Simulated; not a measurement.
# N_i (void) in SrO (Fm-3m), charge −1, part 2 of 2

How does the lattice of SrO (Fm-3m) respond to N_i (void) at charge −1, and which states lie at the filling edge? The model is a cell of 54 host atoms with 1 N put in.

Plane-wave PAW DFT, r2SCAN; relaxation and single points of a defect supercell at fixed charge in a uniform background.

So far. Step 2 (Relaxation, r2SCAN): Among the atoms that came to bonding distance: O20–N55 1.41 Å (from 2.23).

## (3) Levels and charges at this geometry

Level of this step: plane-wave PAW DFT, r2SCAN; single point of a charged defect supercell on the structure relaxed with r2SCAN; PAW set soft_1.

Defect states can disperse in a cell of this size, so the energy is taken again at a 2×2×2 shifted mesh, on the relaxed structure. This run also reports how far each state near the gap is spread.

The sampling is now a 2×2×2 shifted mesh.

The input, qm1.point/input.yaml:

```yaml
crystal:
  checkpoint: "../qm1.relax_smeared.run"
  host: checkpoint
total_charge: -1
basis:
  ecutwfc: 500
  xc_grid: 2
hamiltonian:
  xc: r2scan
  pseudopotentials: { kind: paw, paw: { folder: soft_1 } }
kpoints:
  mp_grid: { grid: [2, 2, 2], shift: [0.5, 0.5, 0.5] }
scf:
  occupations: { method: fermi_dirac, width: 0.01 }
  max_iter: 80
output:
  forces: true
  eigenvalues: true
  charged_corrections:
    epsilon: 3.86
    static_epsilon: 21.43
    defect_position: [0.25, 0.25, 0.916667]
  eigenstates: { localisation: true }
  populations: true
  band_densities: [{ bands: [v1, v1] }, { bands: [c1, c1] }]
  write_density: true
  write_potential: true
  volumetric_format: npy
  elf: true
checkpoint:
  read: "../qm1.relax_smeared.run"
  write: "../qm1.point.run"
  compress: false
  write_wavefunctions: false
  write_every: 100000
```

Started as:

```
> dft run input.yaml --threads 4 --pin off --max-ram 15073MiB --backend cpu --events-out ev --progress --plain --runs-dir out
```

Numbers of over 12 decimals in the logs are rounded to 6 here.

The program printed:

```text
[...]
crystal.checkpoint: the structure is that of <dir>, a `relax` run, at its step 19: its result, under r2scan at a charge of -1 e; 55 atoms read, 0 with a starting moment; crystal.structure_sha256 for this input is
[...]
Crystal: 55 atoms, lattice volume = 927.516 Å³
Basis set: ecut = 500 eV, 23505 PW (Γ), exchange–correlation on 160×160×160 points (8 copies of the dense FFT grid, shifted against one another)
Bands: 274, of which v1, the nominal top of the filled ones, is band 219 counted from 1 (218 counted from 0)
Symmetry: 1 space group operations
[...]
k-points: 4 of 8 (time reversal used)
[...]
SCF iter   6: F=-111802.675523 eV  HF=-111802.675523 eV  |F-HF|=2.59e-9  |Δ(HF+E_count)|=   1.69e-7  Δρ=2.33e-6  dr2=4.40e-8  dr2_τ=7.26e-9  ethr=2.28e-11  ⟨swp⟩=18.2  Hψ=10855  notcnv=0
SCF 1 converged in 6 iterations: F = -111802.675523 eV  dr2 = 4.40e-8
[...]
SCF converged after 6 iterations
Free energy (F): -111802.675523 eV
[...]
Internal energy: -111802.675523 eV  (E = F + TS)
E sigma→0 (E₀):  -111802.675523 eV
Fermi energy:    10.363647 eV
[...]
--- Forces (eV/Å), atoms counted from 1 ---
  atom   1  Sr    -0.01773901    -0.01330429    -0.00313775
  atom   2  O     -0.00787816    -0.00606830    -0.00348525
  [... 2 atoms left out ...]
  atom   5  Sr    -0.00080317     0.04169251     0.00404992
  [... 2 atoms left out ...]
  atom   8  O     -0.00172050    -0.01126574     0.00165263
  [... 2 atoms left out ...]
  atom  11  Sr     0.00537408     0.00158686    -0.00044789
  [... 1 atom left out ...]
  atom  13  Sr     0.00376751    -0.01350473     0.01814834
  [... 6 atoms left out ...]
  atom  20  O      0.00201141     0.08884416     0.01129594
  [... 2 atoms left out ...]
  atom  23  Sr    -0.00123177    -0.00437333    -0.02286501
  [... 2 atoms left out ...]
  atom  26  O     -0.00835546     0.00219964     0.00411562
  [... 3 atoms left out ...]
  atom  30  O     -0.00600295    -0.00125158     0.00848683
  [... 24 atoms left out ...]
  atom  55  N     -0.00729427    -0.07375059    -0.00775810
  max |Σ_I F_I| component: 1.19e-2 eV/Å
--- Charged-cell corrections in eV (Makov–Payne, q = -1.000 e, ε = 3.860 of the electrons, 21.430 with the ions) ---
[...]
E_corr1          = +0.552417  (monopole, q²α_M/2εL)
  F Makov-Payne    = n/a  (the rows are of the electrons' constant alone; dft place-levels tells what screens the charge)
[...]
--- Band table (eV) ---
[...]
[... further k-points left out ...]
--- Löwdin populations: 55 sites ---
  site symbol       q [e]
     0     Sr      8.3206
     1      O      7.3756
  [... 2 atoms left out ...]
     4     Sr      8.3059
  [... 2 atoms left out ...]
     7      O      7.3756
  [... 2 atoms left out ...]
    10     Sr      8.3331
  [... 1 atom left out ...]
    12     Sr      8.3207
  [... 6 atoms left out ...]
    19      O      6.8545
  [... 2 atoms left out ...]
    22     Sr      8.3207
  [... 2 atoms left out ...]
    25      O      7.3790
  [... 3 atoms left out ...]
    29      O      7.3756
  [... 24 atoms left out ...]
    54      N      6.1663
  spilling = 0.018804 (of n_electrons = 438.000000)
--- Band densities, each state counted as filled ---
  window                                       electrons  max residual (eV)  cut levels
  bands: [v1, v1]                               2.000000             1.8e-9           0
  bands: [c1, c1]                               2.000000             2.4e-4           0
```

Run time: 1.8 min. Hardware: 4 threads of Arm Neoverse V2, shared host; peak memory 5.8 GiB.

Under r2SCAN at a 2×2×2 shifted mesh the largest force component on this structure is 0.09 eV/Å.

From eigenstates.tsv, first k-point; energies on the run's zero. The participation number counts the atoms that a state is spread over, of 55; bands count from 0.

| spin | band | energy (eV) | occupation | participation | largest share on | share |
| --- | --- | --- | --- | --- | --- | --- |
| both | 213 | 7.403 | 2.00 | 24.0 | O34 | 0.07 |
| both | 214 | 7.449 | 2.00 | 15.4 | O8 | 0.09 |
| both | 215 | 7.481 | 2.00 | 22.9 | O40 | 0.06 |
| both | 216 | 7.488 | 2.00 | 28.0 | O30 | 0.05 |
| both | 217 | 9.080 | 2.00 | 2.9 | N55 | 0.55 |
| both | 218 | 9.083 | 2.00 | 2.9 | N55 | 0.55 |
| both | 219 | 11.827 | 0.00 | 49.8 | Sr31 | 0.03 |
| both | 220 | 12.004 | 0.00 | 44.4 | Sr51 | 0.04 |
| both | 221 | 12.011 | 0.00 | 45.1 | Sr39 | 0.04 |
| both | 222 | 12.338 | 0.00 | 49.6 | Sr45 | 0.03 |
| both | 223 | 12.545 | 0.00 | 53.6 | Sr33 | 0.02 |

Under r2SCAN at the first k-point of a 2×2×2 shifted mesh, the highest filled state is spread over 3 of 55 atoms, and the lowest empty one, 2.74 eV above it, is spread over 50 of 55 atoms.

Löwdin populations of the atoms near the centre, and their excess over far atoms of the same element, which can also hold differences between inequivalent host sites (the log counts sites from 0):

| atom | distance from the centre (Å) | electrons | excess |
| --- | --- | --- | --- |
| N55 | 1.88 | 6.166 | - |
| Sr1 | 2.16 | 8.321 | -0.011 |
| Sr23 | 2.17 | 8.321 | -0.010 |
| Sr11 | 2.25 | 8.333 | 0.002 |
| O26 | 2.25 | 7.379 | -0.001 |
| O8 | 2.34 | 7.376 | -0.005 |
| O30 | 2.35 | 7.376 | -0.005 |
| Sr5 | 2.40 | 8.306 | -0.025 |

Smooth density of the highest filled band in the bc plane at fractional x = 0.250, through the centre, with atoms of N within 0.45 Å of it.

Ten steps, logarithmic in the rise over the least value, from '0' (0.00 × 1e-1 Å⁻³) to '9' (7.32 × 1e-1 Å⁻³), each cell a mean:
```
7998532100000000000000000000134
4656532100000000000000000000123
2332332100000000000000000000011
1222221100000000000000000000000
0011221000000000000000000000000
0000000000000000000000000000000
0000000000000000000000000000000
0000000000000000000000000000000
0000000000000000000000000000000
0000000000000000000000000000000
0000000000000000000000000000000
0000000000000000000000000000000
0000000000000000000000000000000
0000000000000000000000000000000
0000000000000000000000000000000
0000000000000000000000000000000
0000000000000000000000000000000
0000000000000000000000000000000
1000000000000000000000000001111
1110000000000000000000000011111
1111000000000000000000000011011
1100000000000000000000000000001
5543100000000000000000000000134
8986421000000000000000000000235
```
Columns run along b (10.9 Å), rows up along c (10.9 Å). Atoms in or near the plane, at fractional coordinates: N at (0.05, 0.95).

Smooth density of the lowest empty band in the bc plane at fractional x = 0.250, through the centre, with atoms of N within 0.45 Å of it.

Values in units of 1e-3 Å⁻³, 13 rows by 16 columns, each cell a mean:
```
7.7 8.0 2.5 1.7 1.8 1.1 0.3 1.3 4.1 4.9 2.7 0.6 0.6 1.6 2.1 1.9
1.0 0.4 0.5 0.8 1.6 1.9 1.6 1.7 4.1 5.1 4.8 3.3 1.5 2.3 2.2 1.6
1.0 0.5 1.6 0.7 1.0 1.4 1.6 4.2 2.9 2.2 2.5 2.3 2.7 4.8 1.6 1.4
0.7 0.2 2.7 3.2 0.5 0.7 0.5 1.4 3.5 1.0 0.6 0.5 0.7 3.6 1.7 0.5
0.5 0.4 1.7 4.1 2.6 0.6 0.4 0.7 2.3 2.7 1.4 0.5 0.9 2.5 3.0 1.3
1.4 0.4 2.0 4.3 4.7 3.1 1.1 0.5 1.7 2.8 2.8 1.6 0.7 2.4 3.3 2.7
1.8 1.8 3.9 3.5 3.5 3.4 3.1 2.8 1.8 1.7 2.0 2.2 3.6 4.1 2.1 2.1
0.9 0.5 3.9 2.6 0.7 0.9 0.6 2.1 4.0 0.6 0.8 0.7 1.1 4.5 1.2 0.7
0.7 0.4 2.1 4.1 2.1 0.7 0.5 1.5 4.0 2.8 0.7 0.5 0.8 2.1 2.4 1.1
0.8 0.2 1.4 3.5 3.8 2.3 0.6 1.2 3.3 4.1 2.4 0.6 0.3 1.2 2.0 1.7
1.5 0.6 2.1 2.9 3.2 3.1 3.0 3.4 3.7 3.4 3.0 2.4 1.6 0.9 1.6 2.0
1.2 0.5 3.9 1.6 1.0 1.3 1.0 3.6 3.7 1.0 1.3 1.0 1.3 3.8 0.9 1.2
5.7 3.6 2.3 2.8 0.9 0.6 0.5 1.5 4.4 2.2 0.6 0.5 0.6 2.6 2.4 1.6
```
Columns run along b (10.9 Å), rows up along c (10.9 Å). Atoms in or near the plane, at fractional coordinates: N at (0.05, 0.95).

Electrostatic potential energy in the bc plane at fractional x = 0.250, through the centre, with atoms of N within 0.45 Å of it. With pseudopotentials it is smooth inside the atoms' cores, unlike the true potential.

Ten even steps from '_' (-20 eV) to '@' (13 eV), each cell a mean:
```
++____--@@@@@@@@@@@@@@@@@@@@@@@@@@@@@@@@@@@@@@@@@@@@@@@@@@@@@@
@@==..::%%@@@@@@@@@@@@@@@@@@@@@@@@@@@@@@@@@@@@%%@@@@@@@@@@@@@@
@@@@####%%@@@@@@@@@@@@%%##**####%%@@@@@@@@%%####**##%%@@@@@@@@
@@@@%%######%%@@@@@@@@%%**--::==**%%@@@@@@%%##++::::++##%%@@@@
@@@@%%**++++##%%@@@@@@%%##==____--##@@@@@@@@%%++::__..++%%@@@@
@@@@%%##++==**##@@@@@@@@%%##==::==**%%@@@@@@@@%%++--::++##@@@@
@@@@@@@@##****##@@@@@@@@@@@@##****##%%@@@@%%@@@@%%##****%%@@@@
%%##@@@@@@%%%%%%@@@@@@##%%@@@@@@%%%%@@@@@@%%%%@@@@@@%%%%%%@@@@
@@@@@@@@@@@@@@@@@@@@@@@@@@@@@@@@@@@@@@@@@@@@@@@@@@@@@@@@@@@@@@
@@@@@@@@@@@@@@@@@@@@@@@@@@@@@@@@@@@@@@@@@@@@@@%%@@@@@@@@@@@@@@
@@%%######%%%%@@@@@@@@%%######%%%%@@@@@@@@%%##****##%%@@@@@@@@
@@##**----++##%%@@@@@@%%**==--==**%%@@@@@@%%**==..::++##@@@@@@
@@%%**::__..++##@@@@@@@@##==____--**%%@@@@@@##++..__..**%%@@@@
@@@@%%**--..==##%%@@@@@@@@##==::::**%%@@@@@@@@##++::::++##@@@@
@@@@@@%%##****##%%@@@@@@@@@@##******%%@@@@@@@@@@%%##****%%@@@@
@@%%@@@@@@%%%%%%@@@@@@%%%%@@@@%%%%%%%%@@@@@@@@@@@@@@%%%%%%@@@@
@@@@@@@@@@@@@@@@@@@@@@@@@@@@@@@@@@@@@@@@@@@@@@@@@@@@@@@@@@@@@@
@@@@@@@@@@@@@@@@@@@@@@@@@@%%@@@@@@@@@@@@@@@@@@@@@@@@@@@@@@@@@@
%%##****##%%%%@@@@@@@@%%##****##%%@@@@@@@@%%##****##%%@@@@@@@@
%%##++::::++##%%@@@@@@%%**==::--**%%@@@@@@%%##++::::==##%%@@@@
@@##++..____==##@@@@@@@@##==____--**%%@@@@@@%%++..____==##@@@@
@@%%##++..__==##@@@@@@@@%%##==::--**%%@@@@@@@@##++::__--**%%@@
%%%%%%%%**++**##%%@@@@%%@@@@##****##%%@@@@%%@@@@%%**++**##%%@@
==::==%%@@%%%%%%@@@@@@%%%%@@@@%%%%%%@@@@@@%%%%@@@@@@%%%%%%@@@@
```
Columns run along b (10.9 Å; values clipped at the 3rd and 97th percentile), rows up along c (10.9 Å). Atoms in or near the plane, at fractional coordinates: N at (0.05, 0.95).

From the caveats of place-levels on the r2SCAN run of this state at a 2×2×2 shifted mesh, each cut to its opening words:

- charge −1: its displacements don't fall off away from the defect: farther atoms stand 0.051 Å off the host's places

## (4) Outcome

```yaml
charge: −1
total_moment: none, the run has no spin polarisation
energy_gained_in_the_first_finished_relaxation_of_this_state_as_set_up: 6.37 eV, from the start as set up
largest_displacement_from_the_places_given_at_the_start: 1.88 Å
neighbours_of_n55: O 1.41, Sr 2.18, Sr 2.57, Sr 2.57, Sr 2.57, Sr 2.57 Å
correction_by_place_levels_image_charge_and_alignment_r2scan: 0.00 eV
highest_filled_state_at_the_first_k_point: spread over 3 of 55 atoms
lowest_empty_state_at_the_first_k_point: 2.74 eV above it, spread over 50 of 55 atoms
```

In words: At charge −1 the cell relaxes by 6.37 eV from its start (a figure that depends in part on that start) in its first finished relaxation; after the last one (r2SCAN) atoms stand up to 1.88 Å from the places given at the start; at the first k-point the highest filled state is spread over 3 of 55 atoms and the lowest empty one lies 2.74 eV above it. place-levels (r2SCAN) holds charge −1 at 0 μB (lowest) and 2 μB (2.61 eV over the lowest), and puts (0/−1) at 1.82 eV above the valence top, with a gap of 3.80 eV. The energy fell by 6.372 eV from the randomly displaced start; against the sites as typed, N55 ends farthest off, by 1.88 Å, once the mean shift is taken out. N55 ends 1.88 Å from where it was put, so the defect's name tells the start alone. Against a neutral run at the same places, place-levels reads the difference in charge as narrow (1.08 Å where it is widest against the cell, wide from 1.55 Å); the carrier so read can be that of either run. Fixed occupations did not converge here, and a width of 0.01 eV did. Keep in mind: r2SCAN makes the gap too small and tends to spread out bound carriers.

[Logs are printed without paths, hosts, clocks, repeated set-up lines and the standing remarks that a program may print on its own settings, such as how far it seeks lower states.]

[Hosts, paths, dates, database ids (printed as entryN), source tags and the programs' standing remarks are cut or masked in the printed files.]

[A defect's name tells the site on which it was built; relaxed atoms can leave that site.]

[For some hosts the program warned that the k-mesh of the response run may be too coarse for force constants and the static dielectric constant; such warnings are not shown here.]
